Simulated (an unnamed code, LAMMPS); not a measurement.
## Glassy 64SiO2-28Al2O3-4SrO-4Li2O (mol %) (88 atoms): a reference run and its variants

Density of this cell: 2.87 g/cm³. The cell holds 88 atoms: 16 Si, 14 Al, 1 Sr, 2 Li and 55 O. Cell: a = 10.156 Å, b = 10.156 Å, c = 10.156 Å, α = 90.0°, β = 90.0°, γ = 90.0°. 88 atoms (16 Si, 14 Al, 1 Sr, 2 Li, 55 O) placed at random at 2.58 g/cm³, melted at 4000 K for 10 ps at fixed volume with the Morse and Coulomb pair potential with partial charges (Pedone, Malavasi, Menziani, Cormack and Segre, J. Phys. Chem. B 110, 11780 (2006)). Quenched from 4000 K to 300 K at 200 K/ps and fixed volume, held 10 ps at zero pressure.

Geometry: as in the input.

Reference run: Kohn-Sham DFT, PBE, PAW (set soft_2), plane waves (unnamed code), cutoff 420 eV, Γ point, fixed occupations.

* r.m.s. force component: 1.185 eV/Å
* pressure: 10.32 GPa
* gap (highest filled to lowest empty level): 3.717 eV
* SCF cycles: 9
* time: 15 s on 4 threads of Arm Neoverse V2, shared host

Q: Estimate how much each variant changes the results, and its time and memory.
- cutoff 300 eV
- k-mesh 2×2×2
- cutoff 350 eV
- own harder PAW set (930 eV)
- functional BLYP
- support functions medium
- functional r2SCAN (500 eV)

Differences are against the plane-wave reference (Kohn-Sham DFT, PBE, PAW (set soft_2), plane waves), whose r.m.s. force component is 1.18 eV/Å. Energies are set beside the reference only for runs with its functional, potentials and electron count. The program adds a Pulay correction for the finite basis to its stress, so pressure follows the cutoff otherwise than in a code without one. Times are for 4 threads of Arm Neoverse V2, shared host. The reference's time includes grids, which some other runs skip.

```csv
run,"Δ force, r.m.s. (meV/Å)",share of r.m.s. force (%),Δ energy (meV/atom),Δ pressure (GPa),Δ gap (eV),cycles,time,host memory (GiB)
reference,-,-,-,-,-,9,15 s,1.3
cutoff 300 eV,38.5,3.25,295,0.146,-0.0397,10,9.3 s,0.89
k-mesh 2×2×2,5.18,0.437,-1.29,0.0214,-0.0024,9,1.9 min,6.2
cutoff 350 eV,9.43,0.796,56.1,-0.0829,-0.0127,9,9.8 s,1.0
own harder PAW set (930 eV),8.32,0.702,-,-0.0259,0.0169,13,50 s,4.3
functional BLYP,38.3,3.23,-,1.82,0.0983,10,15 s,1.3
support functions medium,0.816,0.0688,-4.93,0.0113,6.0e-4,13,2.1 min,2.7
functional r2SCAN (500 eV),125,10.6,-,-5.13,0.608,9,33 s,2.6
```

Among the changes of functional, dispersion, potentials or spin set against this reference, functional r2SCAN (500 eV) moves the forces most, by 125 meV/Å r.m.s. (11 %). Among numerical settings the force difference runs from 0.82 meV/Å (support functions medium) to 39 meV/Å (cutoff 300 eV). At 88 atoms the run with support functions medium takes roughly 8.5 times the time of plane waves (whose run also made extra analyses, so the like-for-like ratio is larger), in 13 SCF cycles against 9. In energy the support functions at preset levels lie below plane waves at 420 eV. Their grid holds more waves than that cutoff, so part of the difference is likely the reference's own basis error. 

[Logs are printed without paths, hosts, clocks, repeated set-up lines and the standing remarks that a program may print on its own settings, such as how far it seeks lower states.]

[Hosts, paths, dates, database ids (printed as entryN), source tags and the programs' standing remarks are cut or masked in the printed files.]
